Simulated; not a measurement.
Planning a run of the program on LiBH4 (P6_3mc). The input:

```yaml
crystal:
  lattice:
    - [4.2027826574, 0.0, 0.0]
    - [-2.1013913287, 3.6397165479, 0.0]
    - [0.0, 0.0, 7.42011763]
  atoms:
    - { symbol: Li, position: [0.33333333, 0.66666667, 0.11395377] }
    - { symbol: Li, position: [0.66666667, 0.33333333, 0.61395377] }
    - { symbol: B, position: [0.33333333, 0.66666667, 0.53559728] }
    - { symbol: B, position: [0.66666667, 0.33333333, 0.03559728] }
    - { symbol: H, position: [0.33333333, 0.66666667, 0.3712784] }
    - { symbol: H, position: [0.66666667, 0.33333333, 0.8712784] }
    - { symbol: H, position: [0.17516141, 0.35032282, 0.59138218] }
    - { symbol: H, position: [0.64967718, 0.82483859, 0.59138218] }
    - { symbol: H, position: [0.17516141, 0.82483859, 0.59138218] }
    - { symbol: H, position: [0.82483859, 0.64967718, 0.09138218] }
    - { symbol: H, position: [0.35032282, 0.17516141, 0.09138218] }
    - { symbol: H, position: [0.82483859, 0.17516141, 0.09138218] }
kpoints:
  mp_grid: { grid: [6, 6, 2] }
  band_path:
    path:
      - [0.0, 0.0, 0.0]
      - [0.5, 0.0, 0.0]
      - [0.3333333333, 0.3333333333, 0.0]
      - [0.0, 0.0, 0.5]
      - [0.5, 0.0, 0.5]
      - [0.3333333333, 0.3333333333, 0.5]
      - [0.0, -0.5, 0.25]
    npoints: 1
hamiltonian:
  xc: pbe0
scf:
  occupations: { method: fixed }
  n_extra_bands: 8
output:
  forces: true
  stress: true
  eigenvalues: true
```

```sh
dft run input.yaml --threads 3 --pin off --max-ram 64512MiB --backend cuda --events-out ev --progress --plain --runs-dir out --devices 1 --max-vram 24GiB  # rebuilt from the run's record
```

**Question.** How long will it take on 1 × NVIDIA H100 80GB HBM3 (shared by 3 runs) with 3 threads of AMD EPYC 7R13 (Zen 3), shared host, and how much memory?

It took 18 s; on shared hardware allow 9 s to 36 s. Peak host memory was 1.9 GiB. The sizes that set the cost: 2191 plane waves a state, 14 irreducible k points and 12 SCF cycles.

Exact exchange couples every pair of k points and filled bands, so it costs far more than a semilocal run.

[Paths, hosts, dates, memory and timing lines, banners, echoed tables and standing remarks are left out of the program output.]

[Logs are printed without paths, hosts, clocks, repeated set-up lines and the standing remarks that a program may print on its own settings, such as how far it seeks lower states.]

[Runs of the session that timed out or met a known fault of the program may be left out.]

[Cells called generated may have been cut or substituted from an entry of the Crystallography Open Database or the Materials Project.]

[Hosts, paths, dates, database ids (printed as entryN), source tags and the programs' standing remarks are cut or masked in the printed files.]
